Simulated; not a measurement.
## Charge state 0 of La_Li in LiF (Fm-3m)

Wanted: the geometry of La_Li at charge 0 in LiF (Fm-3m), and the states that it brings. We take a cell of 54 host atoms with 1 Li taken out and 1 La put in.

Calculated with an electronic-structure code; plane-wave PAW DFT, PBEsol; relaxation and single points of a defect supercell.

This is a report of a sequence of runs, with most program output left out.

### 1. The structure

The cell holds 54 atoms: 26 Li, 27 F and 1 La. Cell: a = 8.499 Å, b = 8.499 Å, c = 8.499 Å, α = 60.0°, β = 60.0°, γ = 60.0°. It derives from LiF (space group Fm-3m). Nearest the centre at fractional (0.667, 0.667, 0.333): La51 at 0.00 Å, F28 at 2.00 Å, F34 at 2.00 Å, F32 at 2.00 Å, F44 at 2.00 Å, F46 at 2.00 Å, F50 at 2.00 Å, Li13 at 2.83 Å.

Coordinates:

```xyz
54
Lattice="0.0000 6.0099 6.0099 6.0099 0.0000 6.0099 6.0099 6.0099 0.0000" Properties=species:S:1:pos:R:3 pbc="T T T"
Li    0.0000    0.0000    0.0000
F     2.0033    2.0033    2.0033
Li    2.0033    2.0033    0.0000
F     4.0066    4.0066    2.0033
Li    4.0066    4.0066    0.0000
F     6.0099    6.0099    2.0033
Li    2.0033    0.0000    2.0033
F     4.0066    2.0033    4.0066
Li    4.0066    2.0033    2.0033
F     6.0099    4.0066    4.0066
Li    6.0099    4.0066    2.0033
F     8.0132    6.0099    4.0066
Li    4.0066    0.0000    4.0066
F     6.0099    2.0033    6.0099
Li    6.0099    2.0033    4.0066
F     8.0132    4.0066    6.0099
Li    8.0132    4.0066    4.0066
F    10.0165    6.0099    6.0099
Li    0.0000    2.0033    2.0033
F     2.0033    4.0066    4.0066
Li    2.0033    4.0066    2.0033
F     4.0066    6.0099    4.0066
Li    4.0066    6.0099    2.0033
F     6.0099    8.0132    4.0066
Li    2.0033    2.0033    4.0066
F     4.0066    4.0066    6.0099
Li    4.0066    4.0066    4.0066
F     6.0099    6.0099    6.0099
Li    6.0099    6.0099    4.0066
F     8.0132    8.0132    6.0099
Li    4.0066    2.0033    6.0099
F     6.0099    4.0066    8.0132
Li    6.0099    4.0066    6.0099
F     8.0132    6.0099    8.0132
Li    8.0132    6.0099    6.0099
F    10.0165    8.0132    8.0132
Li    0.0000    4.0066    4.0066
F     2.0033    6.0099    6.0099
Li    2.0033    6.0099    4.0066
F     4.0066    8.0132    6.0099
Li    4.0066    8.0132    4.0066
F     6.0099   10.0165    6.0099
Li    2.0033    4.0066    6.0099
F     4.0066    6.0099    8.0132
Li    4.0066    6.0099    6.0099
F     6.0099    8.0132    8.0132
Li    6.0099    8.0132    6.0099
F     8.0132   10.0165    8.0132
Li    4.0066    4.0066    8.0132
F     6.0099    6.0099   10.0165
La    6.0099    6.0099    8.0132
F     8.0132    8.0132   10.0165
Li    8.0132    8.0132    8.0132
F    10.0165   10.0165   10.0165
```

Known beforehand: the electronic dielectric constant, 2.09, and the static one, 9.46, from a response run on this crystal (DFPT, PBEsol) at that run's own cell.

The cell's shortest repeat is 8.5 Å.

### 2. Relaxing the atoms, PBEsol

Random displacements of about 0.05 Å break the site symmetry at the start, so that the relaxation can reach a distorted minimum if there is one. Forces are taken at one point at (¼, ¼, ¼).

q0.relax/input.yaml reads:

```yaml
crystal:
  lattice:
    - [0.0, 2.00329385, 2.00329385]
    - [2.00329385, 0.0, 2.00329385]
    - [2.00329385, 2.00329385, 0.0]
  atoms:
    - { symbol: Li, position: [0.0, 0.0, 0.0] }
    - { symbol: F, position: [0.5, 0.5, 0.5] }
  supercell: [3, 3, 3]
  defects: [{ substitution: { at: 50, symbol: La } }]
basis:
  ecutwfc: 420
  xc_grid: 2
hamiltonian:
  xc: pbesol
  pseudopotentials: { kind: paw, paw: { folder: soft_1 }, xc_functional: pbe }
kpoints:
  mp_grid: { grid: [1, 1, 1], shift: [0.25, 0.25, 0.25] }
scf:
  occupations: { method: fixed }
  max_iter: 80
output:
  forces: true
  charged_corrections: { epsilon: 2.09, static_epsilon: 9.46 }
relax:
  f_tol: 0.02
  max_steps: 80
  random_displacement: { amplitude: 0.05, seed: 2957 }
checkpoint:
  write: "../q0.relax.run"
  compress: false
  write_wavefunctions: true
  write_every: 100000
```

On the command line:

```console
$ dft run input.yaml --threads 4 --pin off --max-ram 7536MiB --backend cpu --events-out ev --progress --plain --runs-dir out
```

The job ended after 20 s (4 threads of Arm Neoverse V1, shared host; peak memory 0.74 GiB).

Residual by cycle:

cycle, log10 residual and a bar from the least value:
```
        1        3.0 ##############################
        8        0.8 ################
       15       -0.4 ########
       23       -1.1 ###
       30       -1.0 ####
       37        0.0 ##########
       44       -0.8 #####
       51        0.5 ##############
       58       -1.6 
       66       -1.4 #
       73        0.5 ##############
       80       -1.4 #
```

The run stopped without converging, so none of its numbers is a property of the system.

After 80 cycles the residual stands at 0.038, against 0.11 at cycle 41 and a least value of 0.016. The cap of 80 cycles in the input ended the loop.

The program's message: “Error: did not converge after 80 iterations: dr2 = 3.76e-2 (threshold 1.00e-5), under the density mixer `msr1`, which `scf.mixing.algorithm: auto` chose by the deck's other keys (type `scf.mixing.algo …”

### 3. Geometry

Each atom starts 0.05 Å or so off its site in a random direction: a symmetric start keeps its symmetry, and would miss off-centre moves and Jahn–Teller distortions. Forces are taken at one point at (¼, ¼, ¼).

Run again with a Fermi–Dirac width of 0.01 eV in place of fixed occupations.

q0.relax_smeared/input.yaml, as its differences from q0.relax/input.yaml of step 2:

```diff
@@ -19,3 +19,3 @@
 scf:
-  occupations: { method: fixed }
+  occupations: { method: fermi_dirac, width: 0.01 }
   max_iter: 80
@@ -29,3 +29,3 @@
 checkpoint:
-  write: "../q0.relax.run"
+  write: "../q0.relax_smeared.run"
   compress: false
```

Run time: 55 s. Hardware: 4 threads; peak memory 0.85 GiB.

The steps of the relaxation:

```tsv
step	energy less that of the first step (eV)	largest force component (eV/Å)
1	0.0000	6.6593
2	-4.9414	2.7789
3	-6.1400	1.0765
4	-6.3710	0.3809
5	-6.6028	1.1873
6	-6.8202	0.5159
7	-6.9894	0.2438
8	-7.0496	0.0997
9	-7.0524	0.0693
10	-7.0604	0.0196
11	-7.0604	0.0192
```

The atoms that moved most (Å, from the sites as typed, ahead of the random displacement, the mean shift of all atoms taken out):

```tsv
atom	dx	dy	dz	length
F34	0.292	0.240	0.246	0.451
F50	0.243	-0.235	0.285	0.442
F46	0.222	0.285	-0.231	0.429
F44	-0.284	-0.224	-0.228	0.428
F28	-0.230	0.206	-0.280	0.416
F32	-0.224	-0.283	0.208	0.416
F8	-0.127	0.122	0.125	0.216
F16	0.120	-0.119	-0.124	0.209
```

The largest force component ends at 0.0192 eV/Å, within the tolerance of 0.02 eV/Å. The energy fell by 7.06 eV, counted from the randomly displaced start.

Neighbours of La51 at the end:

```tsv
atom	distance (Å)
F50	2.303
F46	2.305
F34	2.311
F32	2.313
F28	2.314
F44	2.319
Li33	2.966
Li15	2.968
Li9	2.973
Li13	2.976
Li21	2.977
Li35	2.982
Li53	2.988
Li37	2.992
Li39	2.992
Li47	2.996
```

### 4. Levels and charges at this geometry

The relaxed structure is kept and the sampling changed to a 2×2×2 shifted mesh. This run also reports how far each state near the gap is spread.

The sampling is now a 2×2×2 shifted mesh.

q0.point/input.yaml reads:

```yaml
crystal:
  checkpoint: "../q0.relax_smeared.run"
  host: checkpoint
basis:
  ecutwfc: 420
  xc_grid: 2
hamiltonian:
  xc: pbesol
  pseudopotentials: { kind: paw, paw: { folder: soft_1 }, xc_functional: pbe }
kpoints:
  mp_grid: { grid: [2, 2, 2], shift: [0.5, 0.5, 0.5] }
scf:
  occupations: { method: fermi_dirac, width: 0.01 }
  max_iter: 80
output:
  forces: true
  eigenvalues: true
  charged_corrections:
    epsilon: 2.09
    static_epsilon: 9.46
    defect_position: [0.666667, 0.666667, 0.333333]
  eigenstates: { localisation: true }
  populations: true
  band_densities: [{ bands: [v1, v1] }, { bands: [c1, c1] }]
  write_density: true
  write_potential: true
  volumetric_format: npy
checkpoint:
  read: "../q0.relax_smeared.run"
  write: "../q0.point.run"
  compress: false
  write_wavefunctions: false
  write_every: 100000
```

It took 31 s on 4 threads; peak memory 1.8 GiB; 1.9 min of CPU time.

Under PBEsol at a 2×2×2 shifted mesh the largest force component on this structure is 0.10 eV/Å.

From eigenstates.tsv, first k-point; energies on the run's zero. The participation number counts the atoms that a state is spread over, of 54; bands count from 0.

```tsv
spin	band	energy (eV)	occupation	participation	largest share on	share
both	133	1.940	2.00	19.8	F30	0.10
both	134	1.947	2.00	15.6	F16	0.12
both	135	2.030	2.00	18.3	F34	0.10
both	136	2.102	2.00	14.6	F34	0.16
both	137	2.165	2.00	11.6	F50	0.14
both	138	9.618	2.00	9.2	La51	0.27
both	139	10.368	0.00	1.3	La51	0.86
both	140	10.469	0.00	1.2	La51	0.92
both	141	10.532	0.00	1.3	La51	0.89
both	142	10.538	0.00	1.2	La51	0.90
both	143	10.546	0.00	4.3	La51	0.46
```

Under PBEsol at the first k-point of a 2×2×2 shifted mesh, the highest filled state is spread over 9 of 54 atoms, and the lowest empty one, 0.75 eV above it, is spread over 1 of 54 atoms.

Löwdin populations of the atoms near the centre, and their excess over far atoms of the same element, which can also hold differences between inequivalent host sites (the log counts sites from 0):

```tsv
atom	distance from the centre (Å)	electrons	excess
La51	0.02	11.093	-
F28	2.30	7.563	-0.158
F32	2.30	7.562	-0.159
F44	2.31	7.565	-0.156
F46	2.31	7.559	-0.162
F50	2.31	7.559	-0.162
F34	2.32	7.562	-0.159
Li33	2.95	2.238	0.018
```

Smooth density of the highest filled band in the ac plane at fractional y = 0.667, through the centre, with atoms of Li and La within 0.45 Å of it.

Ten even steps from '_' (-0.02 Å⁻³) to '@' (0.17 Å⁻³), each cell a mean:
```
..::..______________________________________..__
......__________________________________________
________________________________________________
________________________________________________
________________________________________________
____________....________________________________
____________......______________________________
____________............________________________
__________................______________________
__________......::::::::..______________________
__________....::--====--::..__..________________
__________....::--==**++==..........____________
__________....::--++##%%##--..::::..__......____
____________....::==**%%@@**..--==::__........__
....________....::--++##@@##....==::..::::::..__
......______......::--==++==..__..__::====--::..
......______........::::::::..::::__--%%##**==::
::..________________..........--==..--@@@@##++--
::....______________......__..::--::::**@@%%**==
--......______________________........--**##**==
::......________________________....__..--++++==
::......______________________________..::------
........______________________________......::::
....____________________________________........
```
Columns run along a (8.5 Å), rows up along c (8.5 Å). Atoms in or near the plane, at fractional coordinates: Li at (0.02, 0.99), Li at (0.02, 0.33), Li at (0.00, 0.67), Li at (0.34, 0.00), Li at (0.31, 0.34), Li at (0.31, 0.68), Li at (0.67, 0.98), La at (0.67, 0.33), Li at (0.67, 0.69).

Smooth density of the lowest empty band in the ac plane at fractional y = 0.667, through the centre, with atoms of Li and La within 0.45 Å of it.

Values in Å⁻³, 13 rows by 16 columns, each cell a mean:
```
0.0 0.0 0.0 0.0 0.0 0.0 0.0 0.0 0.0 0.0 0.0 0.0 0.0 0.0 0.0 0.0
0.0 0.0 0.0 0.0 0.0 0.0 0.0 0.0 0.0 0.0 0.0 0.0 0.0 0.0 0.0 0.0
0.0 0.0 0.0 0.0 0.0 0.0 0.0 0.0 0.0 0.0 0.0 0.0 0.0 0.0 0.0 0.0
0.0 0.0 0.0 0.0 0.0 0.0 0.0 0.0 0.0 0.0 0.0 0.0 0.0 0.0 0.0 0.0
0.0 0.0 0.0 0.0 0.0 0.0 0.0 0.0 0.0 0.0 0.0 0.0 0.0 0.0 0.0 0.0
0.0 0.0 0.0 0.0 0.0 0.0 0.0 0.0 0.0 0.0 0.0 0.0 0.0 0.0 0.0 0.0
0.0 0.0 0.0 0.0 0.0 0.0 0.0 0.0 0.0 0.1 0.0 0.0 0.0 0.0 0.0 0.0
0.0 0.0 0.0 0.0 0.0 0.0 0.0 0.0 0.1 0.3 0.7 0.2 0.0 0.0 0.0 0.0
0.0 0.0 0.0 0.0 0.0 0.0 0.0 0.0 0.0 0.3 1.8 1.4 0.2 0.0 0.0 0.0
0.0 0.0 0.0 0.0 0.0 0.0 0.0 0.0 0.0 0.1 0.4 0.7 0.2 0.0 0.0 0.0
0.0 0.0 0.0 0.0 0.0 0.0 0.0 0.0 0.0 0.0 0.0 0.0 0.0 0.0 0.0 0.0
0.0 0.0 0.0 0.0 0.0 0.0 0.0 0.0 0.0 0.0 0.0 0.0 0.0 0.0 0.0 0.0
0.0 0.0 0.0 0.0 0.0 0.0 0.0 0.0 0.0 0.0 0.0 0.0 0.0 0.0 0.0 0.0
```
Columns run along a (8.5 Å), rows up along c (8.5 Å). Atoms in or near the plane, at fractional coordinates: Li at (0.02, 0.99), Li at (0.02, 0.33), Li at (0.00, 0.67), Li at (0.34, 0.00), Li at (0.31, 0.34), Li at (0.31, 0.68), Li at (0.67, 0.98), La at (0.67, 0.33), Li at (0.67, 0.69).

Valence density in the ac plane at fractional y = 0.667, through the centre, with atoms of Li and La within 0.45 Å of it. It is the smooth field of the valence electrons, not physical close to the nuclei.

Ten steps, logarithmic in the rise over the least value, from '0' (0.1 e/Å³) to '9' (7.1 e/Å³), each cell a mean:
```
995000169830002898200005
564111014510111476201111
011011100000111012001110
001001100110011000100110
011100000111000001110000
001111331011103531111012
620102786101005885010158
961001799400003897100059
972000378400000476200027
441010013200000012001111
000011000010011000001110
001000000111223211000110
011100000112345542100000
101111331112456664200001
630102786112466666420015
983001799401356666642027
995000378500146666653115
464111024200024666653211
000011100000002456543210
000001100110000123332211
000000000111000011111110
100100121011100000000001
630000477201003541000015
983000489710005985000017
```
Columns run along a (8.5 Å), rows up along c (8.5 Å). Atoms in or near the plane, at fractional coordinates: Li at (0.02, 0.99), Li at (0.02, 0.33), Li at (0.00, 0.67), Li at (0.34, 0.00), Li at (0.31, 0.34), Li at (0.31, 0.68), Li at (0.67, 0.98), La at (0.67, 0.33), Li at (0.67, 0.69).

From the caveats of place-levels on the PBEsol run of this state at a 2×2×2 shifted mesh, each cut to its opening words:

- charge 0: its alignment with the host at atomic sites is doubtful: the cell is too small to show whether the defect's potential has decayed: take a larger one

### 5. What came out

```
charge                                                                 : 0
total moment                                                           : none, the run has no spin polarisation
energy over the lowest state of this charge, uncorrected               : 0.08 eV
energy gained in the first finished relaxation of this state as set up : 7.06 eV, from the randomly displaced start
largest displacement from the ideal sites                              : 0.45 Å
neighbours of La51                                                     : F 2.30, F 2.31, F 2.31, F 2.31, F 2.31, F 2.32 Å
move of La51 off its site                                              : 0.01 Å
highest filled state at the first k-point                              : spread over 9 of 54 atoms
lowest empty state at the first k-point                                : 0.75 eV above it, spread over 1 of 54 atoms
```

At charge 0 the cell relaxes by 7.06 eV from its start (a figure that depends in part on that start) in its first finished relaxation; after the last one (PBEsol) atoms stand up to 0.45 Å from the ideal sites; at the first k-point the highest filled state is spread over 9 of 54 atoms and the lowest empty one lies 0.75 eV above it. place-levels (PBEsol) holds charge 0 at 2 μB (lowest) and 0 μB (0.08 eV over the lowest), and puts (+1/0) at 7.74 eV and (0/−1) at 8.86 eV above the valence top, with a gap of 9.06 eV. Another run of this charge, with another spin or start, lies 0.08 eV lower under PBEsol at a 2×2×2 shifted mesh, a margin that sampling or further relaxation can turn. The energy fell by 7.060 eV from the randomly displaced start; against the sites as typed, F34 ends farthest off, by 0.45 Å, once the mean shift is taken out. Fixed occupations did not converge here, and a width of 0.01 eV did. Keep in mind: the images are only 8.5 Å apart; PBEsol makes the gap too small and tends to spread out bound carriers; spin–orbit coupling, which can matter with heavy atoms, is left out.

[Logs are printed without paths, hosts, clocks, repeated set-up lines and the standing remarks that a program may print on its own settings, such as how far it seeks lower states.]

[Hosts, paths, dates, database ids (printed as entryN), source tags and the programs' standing remarks are cut or masked in the printed files.]

[A defect's name tells the site on which it was built; relaxed atoms can leave that site.]

[For some hosts the program warned that the k-mesh of the response run may be too coarse for force constants and the static dielectric constant; such warnings are not shown here.]
